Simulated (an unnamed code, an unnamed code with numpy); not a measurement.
# Carriers in NaCl, part 2 of 2

Wanted: the gap, valleys, effective masses and constant-relaxation-time transport of NaCl.

unnamed code; DFT PBE, scalar-relativistic, plane waves, norm-conserving pseudopotentials.

So far, gap on the ground-state mesh (eV): step 2 (a first look on a coarse mesh) 5.15.

The database entry behind the starting cell differs from later determinations by our own check (an axis about 0.4 % short against later determinations), so it need not match the best structure at ambient conditions.

## Step 5: Effective masses

Central differences along 13 directions give the curvature at each extremum. Two step lengths are used, which the caption names.

Contents of input.yaml:

```yaml
crystal:
  lattice:
    - [0.0, 2.81, 2.81]
    - [2.81, 0.0, 2.81]
    - [2.81, 2.81, 0.0]
  atoms:
    - { symbol: Na, position: [0.0, 0.0, 0.0] }
    - { symbol: Cl, position: [0.5, 0.5, 0.5] }
kpoints:
  mp_grid: { grid: [8, 8, 8] }
hamiltonian:
  xc: pbe
  pseudopotentials: { kind: nc }
scf:
  occupations: { method: gaussian, width: 0.01 }
  n_extra_bands: 8
output:
  eigenvalues: true
  eigenstates:
    kpoints:
      - [0.0, 0.0, 0.0]
      - [0.0, 0.003577803, 0.003577803]
      - [0.003577803, 0.0, 0.003577803]
      - [0.003577803, 0.003577803, 0.0]
      - [0.002529889, 0.002529889, 0.005059778]
      - [-0.002529889, 0.002529889, 0.0]
      - [0.002529889, 0.005059778, 0.002529889]
      - [-0.002529889, 0.0, 0.002529889]
      [... 98 more points cut here ...]
checkpoint:
  read: start.run
  write: ck
  compress: false
  write_wavefunctions: false
  write_every: 100000
```

The run is started by

```
dft run input.yaml --threads 8 --pin off --max-ram 14336MiB --backend cpu --events-out ev --progress --plain --runs-dir out
```

Numbers of over 12 decimals in the logs are rounded to 6 here.

Output:

```text
[...]
Crystal: 2 atoms, lattice volume = 44.376 Å³
Basis set: ecut = 1197.300995 eV, 4279 PW (Γ)
Bands: 16, of which v1, the nominal top of the filled ones, is band 8 counted from 1 (7 counted from 0)
Symmetry: 48 space group operations
[...]
k-points: 29 of 512
[...]
SCF iter   2: F=-1693.811027 eV  HF=-1693.811027 eV  |F-HF|=2.85e-10  |Δ(HF+E_count)|=   1.40e-9  Δρ=1.81e-6  dr2=2.20e-10  ethr=2.89e-11  ⟨swp⟩=4.8  Hψ=1554  notcnv=0
SCF 1 converged in 2 iterations: F = -1693.811027 eV  dr2 = 2.20e-10
[...]
SCF converged after 2 iterations
Free energy (F): -1693.811027 eV
[...]
Internal energy: -1693.811027 eV  (E = F + TS)
E sigma→0 (E₀):  -1693.811027 eV
Fermi energy:    3.715484 eV
[...]
--- Band table (eV; the first three rows and the last of 29) ---
  k-point 0: bands = [... 4 lower, -11.5405, 1.1401, 1.1401, 1.1401, 6.2909, 12.1887, 12.1887, 12.1887, ... 4 higher]
  k-point 1: bands = [... 4 lower, -11.4926, 0.7665, 1.0986, 1.0986, 6.7905, 11.6719, 12.3806, 12.3806, ... 4 higher]
  k-point 2: bands = [... 4 lower, -11.3735, 0.0286, 1.0016, 1.0016, 7.7655, 11.1447, 12.4722, 12.4722, ... 4 higher]
  k-point 28: bands = [... 4 lower, -11.1304, -0.0646, -0.0646, 0.3757, 9.9853, 10.8426, 10.8426, 12.5115, ... 4 higher]
```

It took 1.8 s on 8 threads of Arm Neoverse V1, shared host; peak memory 0.47 GiB.

This step gave:

```
gap                             : 5.151 eV
least direct gap at the extrema : 5.151 eV
```

Principal masses from central differences at 0.008 and 0.03 1/Å; none where several bands meet, where no mass tensor could be fitted or where the gap at the point is too small for a parabola. Band extrema:

| band | point | k1 | k2 | k3 | valleys in the zone | degeneracy | E - E_VBM (eV) | direct gap there (eV) | m1 (m_e) | m2 (m_e) | m3 (m_e) | DOS mass of one valley (m_e) | conductivity mass (m_e) | non-parabolicity (1/eV) |
| --- | --- | --- | --- | --- | --- | --- | --- | --- | --- | --- | --- | --- | --- | --- |
| conduction | Γ | 0 | 0 | 0 | 1 | 1 | 5.151 | 5.151 | 0.398 | 0.398 | 0.398 | 0.398 | 0.398 | - |
| valence | Γ | 0 | 0 | 0 | 1 | 3 | 0 | 5.151 | - | - | - | - | - | - |

Cartesian directions of the cell. Directional masses, by row:

```
      band  point  branch from the edge  offset from the edge (eV)  m along 100 (m_e)  m along 010 (m_e)  m along 001 (m_e)  m along 110 (m_e)  m along 101 (m_e)  m along 011 (m_e)  m along 111 (m_e)
conduction      Γ                     1                          0              0.398              0.398              0.398              0.398              0.398              0.398              0.398
   valence      Γ                     1                          0                2.8                2.8                2.8               8.48               8.48               8.48               5.06
   valence      Γ                     2                          0                2.8                2.8                2.8                2.8                2.8                2.8               5.06
   valence      Γ                     3                          0              0.631              0.631              0.631              0.547              0.547              0.547              0.524
```

Band alignment, in eV, zero at the valence-band maximum:

```
              energy (eV)
conduction Γ         5.15
   valence Γ         0.00
   valence Γ         0.00
   valence Γ         0.00
```

The refined gap is 5.151 eV, within a few meV of the value on the ground-state mesh. The valence top is threefold here, which spin–orbit coupling would split.

## Step 6: Boltzmann transport at constant relaxation time

Boltzmann transport with one relaxation time: doping only moves the chemical potential, and τ drops out of the Seebeck and Hall coefficients.

This step: DFT PBE, scalar-relativistic, plane waves, norm-conserving pseudopotentials (unnamed code with numpy post-processing).

This step gave:

* hole density-of-states mass at 300 K: 7.42 m_e, all valleys
* electron density-of-states mass at 300 K: 0.401 m_e, all valleys; rough where light
* gap used: 5.151 eV

Rigid bands, constant relaxation time; rows that the mesh does not resolve are left out; x, y and z agree. Transport, by row, the first 40 of 48 rows:

```csv
T (K),"doping (cm^-3, + holes)",mu - E_VBM (eV),S x (uV/K),sigma/tau x (1/(Ω m s)),kappa_e/tau x (W/(m K s)),S² sigma/tau x (W/(m K² s)),"R_H, B along z (cm³/C)",Lorenz number (1e-8 V²/K²),conductivity mass (m_e),minority/majority carriers,mean S with tau ~ 1/DOS (uV/K)
300,-1.00e21,5.928,-13.5,5.17e19,3.77e14,9.36e9,-0.00622,2.43,0.545,1.30e-100,-5.2
300,-3.00e20,5.529,-28.2,1.82e19,1.31e14,1.44e10,-0.0208,2.4,0.465,2.20e-93,-15.9
300,-1.00e20,5.337,-56,6.53e18,4.51e13,2.05e10,-0.0624,2.3,0.432,1.10e-89,-33.6
300,-3.00e19,5.23,-113.7,2.02e18,1.28e13,2.62e10,-0.208,2.11,0.417,2.30e-87,-80.3
300,-1.00e19,5.176,-188.6,6.84e17,4.03e12,2.43e10,-0.623,1.96,0.412,5.60e-86,-145.2
300,-3.00e18,5.136,-284.3,2.07e17,1.17e12,1.67e10,-2.08,1.89,0.409,9.00e-85,-234.3
300,-1.00e18,5.104,-376.5,6.90e16,3.85e11,9.78e9,-6.23,1.86,0.409,9.00e-84,-324.2
300,-1.00e17,5.044,-573.9,6.90e15,3.83e10,2.27e9,-62.3,1.85,0.408,9.50e-82,-520.3
300,1.00e17,0.2205,954.7,9.06e14,5.06e9,8.26e8,72.1,1.86,3.11,9.50e-82,905.1
300,1.00e18,0.161,756.3,9.06e15,5.06e10,5.18e9,7.21,1.86,3.11,9.50e-84,706.7
300,3.00e18,0.1326,661.7,2.72e16,1.52e11,1.19e10,2.4,1.86,3.11,1.10e-84,612.1
300,1.00e19,0.1013,558,9.06e16,5.06e11,2.82e10,0.721,1.86,3.11,9.50e-86,508.5
300,3.00e19,0.0726,463.6,2.72e17,1.52e12,5.84e10,0.24,1.86,3.11,1.00e-86,414.3
300,1.00e20,0.0403,360.9,9.06e17,5.10e12,1.18e11,0.0718,1.88,3.11,8.90e-88,312.2
300,3.00e20,0.0085,269,2.71e18,1.55e13,1.96e11,0.0238,1.91,3.11,8.70e-89,221.7
300,1.00e21,-0.0339,174.9,8.97e18,5.40e13,2.74e11,0.00699,2.01,3.14,5.10e-90,130.8
600,-1.00e21,5.925,-26.9,5.14e19,7.40e14,3.72e10,-0.00623,2.4,0.548,2.70e-50,-10.4
600,-3.00e20,5.522,-55.7,1.80e19,2.49e14,5.59e10,-0.0208,2.3,0.469,2.10e-46,-31.8
600,-1.00e20,5.325,-105.2,6.43e18,8.18e13,7.11e10,-0.0625,2.12,0.438,2.90e-44,-70.4
600,-3.00e19,5.204,-185.5,1.98e18,2.32e13,6.83e10,-0.208,1.95,0.426,1.00e-42,-141.7
600,-1.00e19,5.128,-272.2,6.68e17,7.53e12,4.95e10,-0.624,1.88,0.422,1.30e-41,-223.9
600,-3.00e18,5.06,-372.9,2.01e17,2.23e12,2.80e10,-2.08,1.85,0.42,1.70e-40,-322.6
600,-1.00e18,5.001,-466.7,6.71e16,7.41e11,1.46e10,-6.24,1.84,0.42,1.50e-39,-415.7
600,-1.00e17,4.881,-664.7,6.71e15,7.40e10,2.97e9,-62.4,1.84,0.42,1.60e-37,-613.4
600,1.00e17,0.4993,1050,8.56e14,9.38e9,9.44e8,67.3,1.83,3.29,1.60e-37,991.4
600,1.00e18,0.3802,851.7,8.56e15,9.38e10,6.21e9,6.73,1.83,3.29,1.60e-39,793
600,3.00e18,0.3234,757.1,2.57e16,2.81e11,1.47e10,2.24,1.83,3.29,1.70e-40,698.3
600,1.00e19,0.261,653.4,8.56e16,9.38e11,3.65e10,0.673,1.83,3.29,1.60e-41,594.6
600,3.00e19,0.204,558.8,2.57e17,2.81e12,8.01e10,0.224,1.83,3.29,1.70e-42,500.1
600,1.00e20,0.141,455.5,8.55e17,9.39e12,1.77e11,0.0672,1.83,3.3,1.50e-43,396.8
600,3.00e20,0.0821,362,2.56e18,2.82e13,3.35e11,0.0223,1.84,3.31,1.60e-44,303.6
600,1.00e21,0.0126,262.3,8.45e18,9.45e13,5.81e11,0.00662,1.86,3.34,1.30e-45,204.7
900,-1.00e21,5.918,-40.1,5.11e19,1.08e15,8.23e10,-0.00624,2.34,0.552,2.30e-33,-15.6
900,-3.00e20,5.512,-81.6,1.78e19,3.52e14,1.18e11,-0.0209,2.2,0.475,1.40e-30,-48.4
900,-1.00e20,5.304,-144.4,6.30e18,1.14e14,1.31e11,-0.0626,2.01,0.447,6.20e-29,-102.6
900,-3.00e19,5.162,-233.7,1.94e18,3.31e13,1.06e11,-0.208,1.89,0.436,1.30e-27,-185.8
900,-1.00e19,5.062,-323.8,6.51e17,1.09e13,6.83e10,-0.625,1.85,0.433,1.40e-26,-273.4
900,-3.00e18,4.963,-425.9,1.96e17,3.24e12,3.55e10,-2.08,1.83,0.431,1.70e-25,-374.5
900,-1.00e18,4.876,-520.1,6.54e16,1.08e12,1.77e10,-6.25,1.83,0.431,1.50e-24,-468.4
900,-1.00e17,4.697,-718.3,6.54e15,1.08e11,3.37e9,-62.5,1.83,0.431,1.60e-22,-666.4
```

Mean of the diagonal. Table of Seebeck coefficient by p-type doping:

```csv
p-type doping (cm^-3),300 K (μV/K),600 K (μV/K),900 K (μV/K)
1.0e17,955,1050,1104
1.0e18,756,852,905
3.0e18,662,757,810
1.0e19,558,653,707
3.0e19,464,559,612
1.0e20,361,456,509
3.0e20,269,362,414
1.0e21,175,262,313
```

The density of states by energy, zero at the valence-band maximum; read off at these points:

```csv
energy (eV),density of states (states/eV/cell)
-1.500,6.22
-1.250,1.10
-1.000,2.01
-0.750,2.73
-0.500,5.86
-0.300,6.69
-0.250,5.48
0.000,0.402
0.250,0
0.500,0
0.750,0
1.000,0
1.250,0
1.500,0
1.750,0
2.000,0
2.250,0
2.500,0
2.750,0
3.000,0
3.250,0
3.500,0
3.750,0
4.000,0
4.250,0
4.500,0
4.750,0
5.000,0
5.250,0.0280
5.500,0.059
5.750,0.0835
6.000,0.105
6.250,0.140
6.500,0.186
```

Settings: bands on 16×16×16 points, 940 star functions (5 a point), sums on 99×99×99; no shift of the gap.

The thermal density-of-states mass of electrons, 0.40 mₑ, agrees with 0.40 mₑ from the curvature and the valley count.

## Step 7: What came out

```yaml
gap: 5.151 eV, direct
valence_band_maximum: Γ
conduction_band_minimum: Γ
electron_masses_m: 0.398, 0.398, 0.398
hole_masses_along_100_from_the_top_branch_down_m: 2.8, 2.8, 0.631
hole_masses_along_111_from_the_top_branch_down_m: 5.06, 5.06, 0.524
seebeck_coefficient_at_300_k_n_type_1e19_cm_minus3_x_y_z: -189, -189, -189 µV/K
seebeck_coefficient_at_300_k_p_type_1e19_cm_minus3_x_y_z: 558, 558, 558 µV/K
```

**Reading.** NaCl has a direct gap of 5.15 eV at this level, from Γ to Γ, with conductivity masses of 0.40 mₑ (from the curvature) for electrons and 3.1 mₑ (thermal average) for holes. The conduction valley is nearly isotropic. The valence top is 3-fold degenerate, so holes have several branches whose masses depend on direction. At 1e20 cm⁻³ and 300 K the power factor over τ is larger for holes, by a factor of 5.8; equal relaxation times are assumed, which favours heavy bands. Between 1e17 and 1e18 cm⁻³ the Seebeck coefficient of holes falls by 198 µV/K, the (k/e) ln 10 = 198 µV/K a decade of a non-degenerate gas. Holes in wide-gap halides tend to trap themselves and hop, and such crystals are hard to dope, so the p-type rows are formal. Semilocal functionals usually give gaps that are too small, and light masses that are too light along with them. The cell is held at the given size, where this functional leaves a pressure of 1.0 GPa; gaps, masses and elastic constants belong to that cell. Without spin–orbit coupling the valence top is threefold; the coupling would split off one band and change the heavy-hole masses.

[Launcher and loader lines and one remark on files are left out of these logs.]

[Logs are printed without paths, hosts, clocks, repeated set-up lines and the standing remarks that a program may print on its own settings, such as how far it seeks lower states.]

[Hosts, paths, dates, database ids (printed as entryN), source tags and the programs' standing remarks are cut or masked in the printed files.]
